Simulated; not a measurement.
# AlN: convergence and level of theory in optics

How far do the settings move the optical read-outs of AlN?

Method: DFT, PBE, plane-wave PAW, default files, scalar-relativistic, independent-particle optical response without local fields.

Report form: the programs' logs are mostly left out.

**1. The structure**

Symmetry: F-43m, No. 216, cubic system. The conventional cell has a = 4.368 Å, b = 4.368 Å, c = 4.368 Å, α = 90.00°, β = 90.00°, γ = 90.00°. Al has 4 N at 1.89 Å nearest. Nearest to N lie 4 Al at 1.89 Å. Farther neighbours and most contacts between anions are not listed.

Structure file:

```cif
data_structure
_symmetry_space_group_name_H-M 'P 1'
_symmetry_Int_Tables_number 1
_cell_length_a 3.0886
_cell_length_b 3.0886
_cell_length_c 3.0886
_cell_angle_alpha 60.000
_cell_angle_beta 60.000
_cell_angle_gamma 60.000
_cell_volume 20.83
loop_
_atom_site_label
_atom_site_type_symbol
_atom_site_fract_x
_atom_site_fract_y
_atom_site_fract_z
_atom_site_occupancy
Al1 Al 0.00000 0.00000 0.00000 1
N2 N 0.25000 0.25000 0.25000 1
```

**2. Spectrum**

With the density converged, the vertical transitions are summed over the zone.

The input, input.yaml:

```yaml
crystal:
  lattice:
    - [0.0, 2.1839935596, 2.1839935596]
    - [2.1839935596, 0.0, 2.1839935596]
    - [2.1839935596, 2.1839935596, 0.0]
  atoms:
    - { symbol: Al, position: [0.0, 0.0, 0.0] }
    - { symbol: "N", position: [0.25, 0.25, 0.25] }
kpoints:
  mp_grid: { grid: [9, 9, 9] }
scf:
  occupations: { method: fixed }
hamiltonian:
  xc: pbe
  pseudopotentials: { kind: paw }
output:
  optics:
    e_range: [0, 22]
    de: 0.05
    sigma: 0.1
    nscf_kmesh: { grid: [14, 14, 14] }
    bands: { spectra_wanted_up_to: 22 }
```

Launch:

```bash
$ dft run input.yaml --threads 4 --pin off --max-ram 8192MiB --backend cpu --events-out ev --progress --plain --runs-dir out
```

The job ended after 1.4 s (4 threads of AMD EPYC 9R45, shared host; peak memory 0.53 GiB).

Read-outs, printed or worked out from the files:

- electronic dielectric constant ε∞, mean over x, y and z (by symmetry where fewer were run): 4.727
- absorption onset, first axis (α over 10⁴ cm⁻¹, or the direct gap if that lies higher): 4.186 eV
- main peak of Im epsilon, first axis: 8.000 eV
- least direct gap on the mesh: 4.186 eV
- bands summed: 17
- spectra valid up to: 31.24 eV
- program's estimate of the k-sum error in Im epsilon: 0.19 %
- electrons in the f-sum: 6.348

The Im ε, any direction has structure finer than the step of the table below, so its rows give means over 0.5 eV, whole bins alone (the curve runs from 0 to 22 eV). Peaks (eV: height): 8.00: 8.89, 9.85: 5.22, 11.25: 7.26, 12.75: 6.47.

The Im ε, any direction by photon energy; means over each step:

| photon energy (eV) | Im ε, any direction |
| --- | --- |
| 3.5 | 0 |
| 4.0 | 0.0365 |
| 4.5 | 0.579 |
| 5.0 | 1.19 |
| 5.5 | 2.90 |
| 6.0 | 4.13 |
| 6.5 | 5.43 |
| 7.0 | 7.36 |
| 7.5 | 7.65 |
| 8.0 | 8.19 |
| 8.5 | 4.34 |
| 9.0 | 2.87 |
| 9.5 | 4.64 |
| 10.0 | 4.70 |
| 10.5 | 4.33 |
| 11.0 | 5.85 |
| 11.5 | 5.90 |
| 12.0 | 5.70 |
| 12.5 | 5.97 |
| 13.0 | 5.19 |
| 13.5 | 3.35 |
| 14.0 | 2.96 |
| 14.5 | 2.76 |
| 15.0 | 1.88 |
| 15.5 | 1.33 |
| 16.0 | 1.12 |
| 16.5 | 0.982 |
| 17.0 | 0.821 |
| 17.5 | 0.714 |
| 18.0 | 0.567 |
| 18.5 | 0.419 |
| 19.0 | 0.376 |
| 19.5 | 0.373 |
| 20.0 | 0.344 |
| 20.5 | 0.314 |
| 21.0 | 0.307 |
| 21.5 | 0.272 |

**3. Sum at the mesh points, 14×14×14**

How good is the plain sum over mesh points?

input.yaml: that of step 2 with these lines changed.

```diff
@@ -21,2 +21,3 @@
     nscf_kmesh: { grid: [14, 14, 14] }
+    kdotp_interpolation: "off"
     bands: { spectra_wanted_up_to: 22 }
```

The job ended after 1 s (4 threads; peak memory 0.33 GiB).

Read-outs, printed or worked out from the files:

```
spectra valid up to    : 31.88 eV
electrons in the f-sum : 6.349
```

The sum runs over mesh points 0.18 Å⁻¹ apart with no interpolation, so peaks are partly noise of the mesh and static values carry its error.

The Im ε has structure finer than the step of the table below, so its rows give means over 0.5 eV, whole bins alone (the curve runs from 0 to 22 eV). Peaks (eV: height): base run 8.00: 8.89, 9.85: 5.22, 11.25: 7.26, 12.75: 6.47; sum at the mesh points, 14×14×14 7.30: 10.1, 7.75: 8.28, 8.05: 10.9, 11.00: 8.38, 11.30: 8.11, 12.20: 7.02, 12.60: 7.61.

The runs together. Im ε against photon energy; means over each step:

| photon energy (eV) | base run | sum at the mesh points, 14×14×14 |
| --- | --- | --- |
| 3.5 | 0 | 0 |
| 4.0 | 0.0365 | 0.0891 |
| 4.5 | 0.579 | 0.580 |
| 5.0 | 1.19 | 1.01 |
| 5.5 | 2.90 | 2.84 |
| 6.0 | 4.13 | 4.04 |
| 6.5 | 5.43 | 6.04 |
| 7.0 | 7.36 | 6.88 |
| 7.5 | 7.65 | 7.80 |
| 8.0 | 8.19 | 8.24 |
| 8.5 | 4.34 | 4.44 |
| 9.0 | 2.87 | 2.83 |
| 9.5 | 4.64 | 4.27 |
| 10.0 | 4.70 | 5.25 |
| 10.5 | 4.33 | 3.74 |
| 11.0 | 5.85 | 6.32 |
| 11.5 | 5.90 | 5.65 |
| 12.0 | 5.70 | 5.78 |
| 12.5 | 5.97 | 6.12 |
| 13.0 | 5.19 | 5.23 |
| 13.5 | 3.35 | 3.19 |
| 14.0 | 2.96 | 2.88 |
| 14.5 | 2.76 | 2.88 |
| 15.0 | 1.88 | 1.80 |
| 15.5 | 1.33 | 1.31 |
| 16.0 | 1.12 | 1.19 |
| 16.5 | 0.982 | 0.868 |
| 17.0 | 0.821 | 0.941 |
| 17.5 | 0.714 | 0.626 |
| 18.0 | 0.567 | 0.591 |
| 18.5 | 0.419 | 0.469 |
| 19.0 | 0.376 | 0.377 |
| 19.5 | 0.373 | 0.354 |
| 20.0 | 0.344 | 0.290 |
| 20.5 | 0.314 | 0.388 |
| 21.0 | 0.307 | 0.284 |
| 21.5 | 0.272 | 0.246 |

ε∞ stays at 4.73 and the least direct gap stays at 4.19 eV, in 72 % of the base run's time.

**4. Norm-conserving files**

Norm-conserving potentials need a higher cutoff and treat the core region otherwise than PAW, so they check the potentials.

This step: DFT, PBE, plane waves, norm-conserving files, scalar-relativistic, independent-particle optical response without local fields.

input.yaml: that of step 3 with these lines changed.

```diff
@@ -14,3 +14,3 @@
   xc: pbe
-  pseudopotentials: { kind: paw }
+  pseudopotentials: { kind: nc }
 output:
@@ -21,3 +21,2 @@
     nscf_kmesh: { grid: [14, 14, 14] }
-    kdotp_interpolation: "off"
     bands: { spectra_wanted_up_to: 22 }
```

Run time: 2.4 s. Hardware: 4 threads; peak memory 0.59 GiB.

Numbers from this step:

| Quantity | Value |
| --- | --- |
| electronic dielectric constant ε∞, mean over x, y and z (by symmetry where fewer were run) | 4.718 |
| absorption onset, first axis (α over 10⁴ cm⁻¹, or the direct gap if that lies higher) | 4.187 eV |
| main peak of Im epsilon, first axis | 8.001 eV |
| least direct gap on the mesh | 4.187 eV |
| spectra valid up to | 31.26 eV |
| electrons in the f-sum | 6.285 |

The Im ε has structure finer than the step of the table below, so its rows give means over 1 eV, whole bins alone (the curve runs from 0 to 22 eV). Peaks (eV: height): base run 8.0: 8.89, 9.8: 5.22, 11.2: 7.26, 12.8: 6.47; norm-conserving files 8.0: 8.88, 9.8: 5.22, 11.2: 7.27, 12.7: 6.52.

The runs together. Table of Im ε by photon energy; means over each step:

| photon energy (eV) | base run | norm-conserving files |
| --- | --- | --- |
| 3 | 0 | 0 |
| 4 | 0.132 | 0.131 |
| 5 | 1.41 | 1.41 |
| 6 | 4.14 | 4.15 |
| 7 | 7.03 | 7.04 |
| 8 | 7.35 | 7.37 |
| 9 | 3.42 | 3.42 |
| 10 | 4.52 | 4.54 |
| 11 | 5.74 | 5.73 |
| 12 | 5.62 | 5.59 |
| 13 | 5.03 | 4.99 |
| 14 | 2.97 | 2.92 |
| 15 | 1.95 | 1.93 |
| 16 | 1.13 | 1.12 |
| 17 | 0.826 | 0.818 |
| 18 | 0.568 | 0.570 |
| 19 | 0.382 | 0.378 |
| 20 | 0.342 | 0.339 |
| 21 | 0.302 | 0.301 |

ε∞ hardly moves (4.727 to 4.718), the least direct gap stays at 4.19 eV, the onset stays at 4.19 eV and the main peak stays at 8.00 eV, at 1.7 times the base run's time.

**5. Cost and result**

Times are for 4 threads of AMD EPYC 9R45, shared host. The runs compared:

| no. | run | electronic dielectric constant ε∞, mean over x, y and z (by symmetry where fewer were run) | least direct gap on the mesh (eV) | time | memory (GiB) |
| --- | --- | --- | --- | --- | --- |
| 1 | spectrum | 4.727 | 4.186 | 1.4 s | 0.53 |
| 2 | sum at the mesh points, 14×14×14 (k not converged) | 4.727 | 4.186 | 1 s | 0.33 |
| 3 | norm-conserving files | 4.718 | 4.187 | 2.4 s | 0.59 |

**6. Summary of results**

| Quantity | Value |
| --- | --- |
| electronic dielectric constant ε∞, mean over x, y and z (by symmetry where fewer were run) (independent particles) | 4.73 |
| absorption onset, first axis (α over 10⁴ cm⁻¹, or the direct gap if that lies higher) | 4.19 eV |
| main peak of Im epsilon, first axis | 8.00 eV |

ε∞ changes by under 1 % in “norm-conserving files” and “sum at the mesh points, 14×14×14”. Absorption passes 10⁴ cm⁻¹ from the direct gap on, 4.19 eV, in the ultraviolet, so the visible is passed. Excitons and phonon-assisted transitions are missing, and so are local fields; PBE gaps are as a rule too small, which pulls the onset down and ε∞ up. In the base run ε includes the program's bounded estimate of what the bands above those summed add.

[Logs are printed without paths, hosts, clocks, repeated set-up lines and the standing remarks that a program may print on its own settings, such as how far it seeks lower states.]

[Hosts, paths, dates, database ids (printed as entryN), source tags and the programs' standing remarks are cut or masked in the printed files.]
